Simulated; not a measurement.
# CoPtO2 (R-3m): phonon-mediated transition temperature

What Tc do the phonons of CoPtO2 (R-3m) give, and how does it depend on μ*? The cell shown first is a relaxed one, from steps not shown here.

Main program and level: unnamed code; DFT PBEsol, scalar-relativistic, plane waves, PAW; PAW set soft_1, in the first sound run; inputs show where later runs differ.

Report form: the programs' logs are mostly left out.

**1. The cell after earlier relaxation steps**

It takes space group R-3m (No. 166, trigonal). The conventional cell has a = 2.808 Å, b = 2.808 Å, c = 17.733 Å, α = 90.00°, β = 90.00°, γ = 120.00°. Co has 6 O at 1.89 Å nearest. Nearest to Pt lie 2 O at 1.99 Å. Nearest to O lie 3 Co at 1.89 Å and 1 Pt at 1.99 Å. Farther neighbours and most contacts between anions are not listed.

**2. Electron–phonon run: PBEsol at its own relaxed cell**

The run that gives the couplings also evaluates McMillan's and Allen and Dynes's formulas and, where asked, the Eliashberg equations, over a range of μ*.

The input, input.yaml:

```yaml
crystal:
  lattice:
    - [1.4038441391, 0.8105097916, 5.9111032524]
    - [-1.4038441391, 0.8105097916, 5.9111032524]
    - [0.0, -1.6210195832, 5.9111032524]
  atoms:
    - { symbol: Co, position: [0.5, 0.5, 0.5] }
    - { symbol: Pt, position: [0.0, 0.0, 0.0] }
    - { symbol: O, position: [0.8877571147, 0.8877571147, 0.8877571147] }
    - { symbol: O, position: [0.1122428853, 0.1122428853, 0.1122428853] }
kpoints:
  mp_grid: { grid: [12, 12, 12] }
hamiltonian:
  xc: pbesol
  pseudopotentials: { kind: paw, paw: { folder: soft_1 }, xc_functional: pbe }
scf:
  occupations: { method: methfessel_paxton, width: 0.2 }
output:
  eigenvalues: true
phonons:
  method: dfpt
  qmesh: [3, 3, 3]
  temperatures: { t_max: 1000, t_step: 50 }
  qpath:
    path:
      - [[0.0, 0.0, 0.0], [0.5, 0.5, 0.5]]
      - [[0.5, 0.0, 0.0], [0.0, 0.0, 0.0]]
    npoints: 6
  electrical_resistivity:
    mesh: [18, 18, 18]
    temperatures: [20.0, 50.0, 80.0, 100.0, 150.0, 200.0, 273.0, 300.0, 400.0, 500.0, 600.0, 800.0]
  superconductivity: { mesh: [18, 18, 18], eliashberg_equations: false }
```

The run is started by

```bash
$ dft run input.yaml --threads 16 --pin off --max-ram 92160MiB --backend cuda --events-out ev --progress --plain --runs-dir out --max-vram 78GiB
```

Run time: 1.7 min. Hardware: 1 × NVIDIA GB200 with 16 threads of Arm Neoverse V2, shared host; peak memory 4.1 GiB; 16 min of CPU time.

This run has no spin polarisation although its electron count is odd.

Numbers from this step:

```
volume per atom                                                                : 10.09 Å³/atom
metallic on mesh                                                               : yes
gap on the k-mesh                                                              : 0 eV
zero point energy                                                              : 0.3075 eV/cell
share of imaginary modes in the plain interpolation between solved wavevectors : 0
highest frequency, solved or plainly interpolated                              : 706.4 cm⁻¹
Debye temperature (second moment)                                              : 865 K
resistivity at 300 K                                                           : 48.79 μΩ cm, mean of the axes
coupling constant λ                                                            : 0.06431
density of states at the Fermi level                                           : 0.1967 states/eV a spin and cell
log mean phonon energy ħω_log                                                  : 16.92 meV
transport coupling constant λ_tr                                               : 0.08012, 0.08012, 0.03062 (xx, yy, zz)
Drude plasma energy                                                            : 5.27, 5.27, 0.4498 eV (xx, yy, zz)
resistivity times mean free path                                               : 16.27, 16.27, 798.5 × 10⁻¹⁶ Ω m² (xx, yy, zz)
second-moment phonon energy ħω₂                                                : 21.30 meV
```

Transition temperatures:

```csv
μ*
0.08
0.1
0.12
0.13
0.14
0.16
0.2
```

**3. Electron–phonon run: PseudoDojo files**

Another set of potentials is tried, at its own relaxed cell, which can differ from that of the runs before.

This step: DFT PBE, scalar-relativistic, plane waves, PseudoDojo norm-conserving pseudopotentials.

input.yaml, the sections that differ from step 2:

```yaml
crystal:
  lattice:
    - [1.4250846784, 0.8227730227, 5.9681149724]
    - [-1.4250846784, 0.8227730227, 5.9681149724]
    - [0.0, -1.6455460454, 5.9681149724]
  atoms:
    - { symbol: Co, position: [0.5, 0.5, 0.5] }
    - { symbol: Pt, position: [0.0, 0.0, 0.0] }
    - { symbol: O, position: [0.8876653094, 0.8876653094, 0.8876653094] }
    - { symbol: O, position: [0.1123346906, 0.1123346906, 0.1123346906] }
hamiltonian:
  xc: pbe
  pseudopotentials: { kind: nc, accuracy: standard }
# kpoints, scf, output, phonons: as in step 2
```

It took 2.5 min on 1 × NVIDIA GB200 with 16 threads; peak memory 7.2 GiB.

Numbers from this step:

| Quantity | Value |
| --- | --- |
| volume per atom | 10.50 Å³/atom |
| zero point energy | 0.2927 eV/cell |
| highest frequency, solved or plainly interpolated | 673.8 cm⁻¹ |
| Debye temperature (second moment) | 824 K |
| resistivity at 300 K | 44.63 μΩ cm, mean of the axes |
| coupling constant λ | 0.06234 |
| density of states at the Fermi level | 0.1996 states/eV a spin and cell |
| log mean phonon energy ħω_log | 15.86 meV |
| transport coupling constant λ_tr | 0.0808, 0.0808, 0.02919 (xx, yy, zz) |
| Drude plasma energy | 5.019, 5.019, 0.4595 eV (xx, yy, zz) |
| resistivity times mean free path | 17.31, 17.31, 694.8 × 10⁻¹⁶ Ω m² (xx, yy, zz) |
| second-moment phonon energy ħω₂ | 20.19 meV |

Transition temperatures:

```
  μ*
0.08
 0.1
0.12
0.13
0.14
0.16
 0.2
```

**4. Coupling and resistivity: finite displacements**

Finite displacements in a supercell are the other road to force constants and couplings; here with the base functional.

This step: DFT PBE, scalar-relativistic, plane waves, PAW; PAW set soft_1.

The input, input.yaml:

```yaml
crystal:
  lattice:
    - [1.4266996103, 0.823705404, 5.973014243]
    - [-1.4266996103, 0.823705404, 5.973014243]
    - [0.0, -1.6474108081, 5.973014243]
  atoms:
    - { symbol: Co, position: [0.5, 0.5, 0.5] }
    - { symbol: Pt, position: [0.0, 0.0, 0.0] }
    - { symbol: O, position: [0.8876484033, 0.8876484033, 0.8876484033] }
    - { symbol: O, position: [0.1123515967, 0.1123515967, 0.1123515967] }
kpoints:
  mp_grid: { grid: [12, 12, 12] }
hamiltonian:
  xc: pbe
  pseudopotentials: { kind: paw, paw: { folder: soft_1 } }
scf:
  occupations: { method: methfessel_paxton, width: 0.2 }
output:
  eigenvalues: true
phonons:
  method: fd
  supercell: [3, 3, 3]
  temperatures: { t_max: 1000, t_step: 50 }
  qpath:
    path:
      - [[0.0, 0.0, 0.0], [0.5, 0.5, 0.5]]
      - [[0.5, 0.0, 0.0], [0.0, 0.0, 0.0]]
    npoints: 6
  electrical_resistivity:
    mesh: [18, 18, 18]
    temperatures: [20.0, 50.0, 80.0, 100.0, 150.0, 200.0, 273.0, 300.0, 400.0, 500.0, 600.0, 800.0]
  superconductivity: { mesh: [18, 18, 18], eliashberg_equations: false }
```

Elapsed: 3.5 min, on 1 × NVIDIA GB200 with 16 threads; peak memory 11 GiB.

This step gave:

```
volume per atom                                   : 10.53 Å³/atom
zero point energy                                 : 0.2938 eV/cell
highest frequency, solved or plainly interpolated : 674.3 cm⁻¹
Debye temperature (second moment)                 : 827 K
resistivity at 300 K                              : 52.12 μΩ cm, mean of the axes
coupling constant λ                               : 0.06365
density of states at the Fermi level              : 0.1947 states/eV a spin and cell
log mean phonon energy ħω_log                     : 15.75 meV
transport coupling constant λ_tr                  : 0.08144, 0.08144, 0.0299 (xx, yy, zz)
Drude plasma energy                               : 5.024, 5.024, 0.4277 eV (xx, yy, zz)
resistivity times mean free path                  : 17.37, 17.37, 827.9 × 10⁻¹⁶ Ω m² (xx, yy, zz)
second-moment phonon energy ħω₂                   : 19.90 meV
```

Transition temperatures:

```csv
μ*
0.08
0.1
0.12
0.13
0.14
0.16
0.2
```

The Eliashberg function α²F has structure finer than the step of the table below, so its rows give means over 2 meV, whole bins alone (the curve runs from 0.33 to 84.2 meV). Peaks (meV: height): α²F 14.9: 0.0857, 17.5: 0.0961; α²F tr 14.9: 0.108, 17.5: 0.0595.

Eliashberg function α²F against phonon energy; means over each step:

| phonon energy (meV) | α²F | α²F tr |
| --- | --- | --- |
| 2 | 1.8e-5 | 6.8e-7 |
| 4 | 1.2e-4 | 1.0e-4 |
| 6 | 4.3e-4 | 3.8e-4 |
| 8 | 0.00151 | 0.00149 |
| 10 | 0.00645 | 0.00756 |
| 12 | 0.0243 | 0.0308 |
| 14 | 0.0627 | 0.0757 |
| 16 | 0.0557 | 0.0515 |
| 18 | 0.0675 | 0.0451 |
| 20 | 0.0111 | 0.00974 |
| 22 | 2.0e-4 | 2.0e-4 |
| 24 | 2.0e-4 | 2.3e-4 |
| 26 | 2.0e-4 | 3.0e-4 |
| 28 | 2.3e-4 | 3.0e-4 |
| 30 | 3.1e-4 | 3.6e-4 |
| 32 | 0.00147 | 0.00146 |
| 34 | 0.00258 | 0.00290 |
| 36 | 0.00198 | 0.00266 |
| 38 | 0.00183 | 0.00271 |
| 40 | 3.7e-4 | 4.8e-4 |
| 42 | 3.0e-4 | 3.1e-4 |
| 44 | 3.0e-4 | 3.4e-4 |
| 46 | 4.0e-4 | 5.4e-4 |
| 48 | 7.3e-4 | 0.00103 |
| 50 | 3.8e-4 | 5.8e-4 |
| 52 | 3.7e-5 | 4.7e-5 |
| 54 | 0 | 0 |
| 56 | 0 | 0 |
| 58 | 0 | 1.3e-5 |
| 60 | 4.1e-4 | 5.6e-4 |
| 62 | 7.6e-4 | 0.00103 |
| 64 | 8.6e-4 | 0.00112 |
| 66 | 0.00114 | 0.00152 |
| 68 | 7.2e-4 | 9.3e-4 |
| 70 | 0.00170 | 0.00268 |
| 72 | 0.00113 | 0.00164 |
| 74 | 0.00158 | 0.00207 |
| 76 | 0.00305 | 0.00440 |
| 78 | 0.00453 | 0.00582 |
| 80 | 0.00279 | 0.00328 |
| 82 | 0.00580 | 0.00659 |

The Eliashberg function α²F has structure finer than the step of the table below, so its rows give means over 2.5 meV, whole bins alone (the curve runs from 0.33 to 84.2 meV). Peaks (meV: height): α²F 14.87: 0.0857, 17.51: 0.0961; Co 17.51: 0.0015, 34.02: 0.0022, 37.33: 0.0022, 47.90: 8.0e-4; Pt 14.87: 0.0838, 17.51: 0.0931; O 17.51: 0.0015, 70.36: 0.0027, 76.97: 0.0057, 82.92: 0.0107.

The Eliashberg function α²F by phonon energy; means over each step:

```csv
phonon energy (meV),α²F,Co,Pt,O
2.5,4.4e-5,0,1.8e-5,0
5.0,2.3e-4,3.9e-5,1.9e-4,0
7.5,0.00114,1.3e-4,9.2e-4,9.6e-5
10.0,0.00686,3.4e-4,0.00625,2.8e-4
12.5,0.0322,5.0e-4,0.0312,6.2e-4
15.0,0.0662,6.8e-4,0.0646,9.8e-4
17.5,0.0644,9.5e-4,0.0624,0.00104
20.0,0.0126,1.7e-4,0.0121,2.6e-4
22.5,2.0e-4,1.0e-4,0,0
25.0,2.0e-4,1.2e-4,0,1.9e-5
27.5,2.1e-4,2.0e-4,0,1.0e-4
30.0,3.1e-4,2.1e-4,0,1.0e-4
32.5,0.00193,0.00151,9.9e-5,3.2e-4
35.0,0.00224,0.00172,2.1e-4,3.0e-4
37.5,0.00202,0.00173,8.3e-5,2.1e-4
40.0,3.9e-4,3.2e-4,0,6.2e-5
42.5,3.0e-4,2.0e-4,0,0
45.0,3.3e-4,2.6e-4,0,2.7e-5
47.5,6.7e-4,5.9e-4,0,9.6e-5
50.0,3.8e-4,3.3e-4,0,9.4e-6
52.5,1.2e-5,0,0,0
55.0,0,0,0,0
57.5,0,0,0,0
60.0,4.0e-4,4.5e-5,0,3.7e-4
62.5,7.6e-4,1.0e-4,0,7.0e-4
65.0,0.00103,1.0e-4,0,9.4e-4
67.5,8.9e-4,7.2e-5,0,8.4e-4
70.0,0.00152,1.5e-4,0,0.00138
72.5,0.00120,1.5e-4,0,0.00104
75.0,0.00192,2.9e-4,0,0.00163
77.5,0.00467,3.0e-4,2.6e-5,0.00436
80.0,0.00289,2.2e-4,0,0.00269
82.5,0.00695,2.0e-4,5.3e-5,0.00668
```

**5. What came out**

| Item | Value |
| --- | --- |
| meshes | supercell 3×3×3, k 12×12×12, scattering 18×18×18 |
| coupling constant λ | 0.0636 |
| log mean phonon energy ħω_log | 15.8 meV |

**Reading.** In the last run (PBE, finite displacements, supercell 3×3×3, k 12×12×12, scattering 18×18×18), with λ = 0.064 and ħω_log = 15.8 meV, Tc at μ* = 0.13 is under 1 mK by the formulas. In that run Allen and Dynes's formula gives no transition above 0.05 K at μ* = 0.10 or more. By the run's own test λ is not converged in the fine mesh: it moves by 23 % between the two finest. The run's transport test calls it not converged in the mesh; ρ(300 K) moves by 73 % in the component that moves most. The runs are not spin-polarised; where the real material orders magnetically, these values do not describe it. Over the runs, λ takes the values 0.0643, 0.0623 and 0.0636, in the order shown. No spin–orbit coupling, which matters for Pt. μ* is a typed number, phonons are harmonic, and spin fluctuations are left out; with λ this near or under μ*(1 + 0.62 λ), the formulas give Tc only to its order of magnitude, or none.

[Logs are printed without paths, hosts, clocks, repeated set-up lines and the standing remarks that a program may print on its own settings, such as how far it seeks lower states.]

[Hosts, paths, dates, database ids (printed as entryN), source tags and the programs' standing remarks are cut or masked in the printed files.]
